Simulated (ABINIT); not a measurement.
An input for ABINIT 10.8.3 (SnS (Pnma)):

```
acell 3*1.0 Angstrom
rprim 
  11.200000000000 0.000000000000 0.000000000000
  0.000000000000 3.987000000000 0.000000000000
  0.000000000000 0.000000000000 4.334000000000
ntypat 2
znucl 50 16
natom 8
typat 1 1 1 1 2 2 2 2
xred 
  0.119400000000 0.250000000000 0.119800000000
  0.380600000000 0.750000000000 0.619800000000
  0.619400000000 0.250000000000 0.380200000000
  0.880600000000 0.750000000000 0.880200000000
  0.850800000000 0.250000000000 0.479300000000
  0.649200000000 0.750000000000 0.979300000000
  0.350800000000 0.250000000000 0.020700000000
  0.149200000000 0.750000000000 0.520700000000
pp_dirpath "pseudos"
pseudos "Sn.upf, S.upf"
ecut 38
ngkpt 2 6 6
nshiftk 1
shiftk 0.11 0.21 0.31
kptopt 3
chksymbreak 0
iscf -2
irdden 1
istwfk *1
nband 78
nbdbuf 6
tolwfr 1e-09
nstep 60
prtvol 0
indata_prefix "in"
outdata_prefix "out"
tmpdata_prefix "tmp"
```

```sh
OMP_NUM_THREADS=1 mpirun -n 4 abinit run.abi > log
```

Q: How long will it take on 4 MPI ranks of AMD EPYC 9R45, shared host, and how much memory?

It took 6.2 min; on shared hardware allow 3.1 min to 12 min. Peak host memory was 1.7 GiB.

[Paths, hosts, dates, memory and timing lines, banners, echoed tables and standing remarks are left out of the program output.]

[Logs are printed without paths, hosts, clocks, repeated set-up lines and the standing remarks that a program may print on its own settings, such as how far it seeks lower states.]

[Runs of the session that timed out or met a known fault of the program may be left out.]

[Hosts, paths, dates, database ids (printed as entryN), source tags and the programs' standing remarks are cut or masked in the printed files.]

[G0W0 gaps are taken among the corrected bands and points alone; a level outside them can change the order at an edge.]

[Where the unnamed code stands beside ABINIT at settings called matched, ABINIT's density can come from a denser mesh and the files from another edition; pairs whose starting gaps differed by over 0.03 eV were left out, so agreement reads better than it is.]
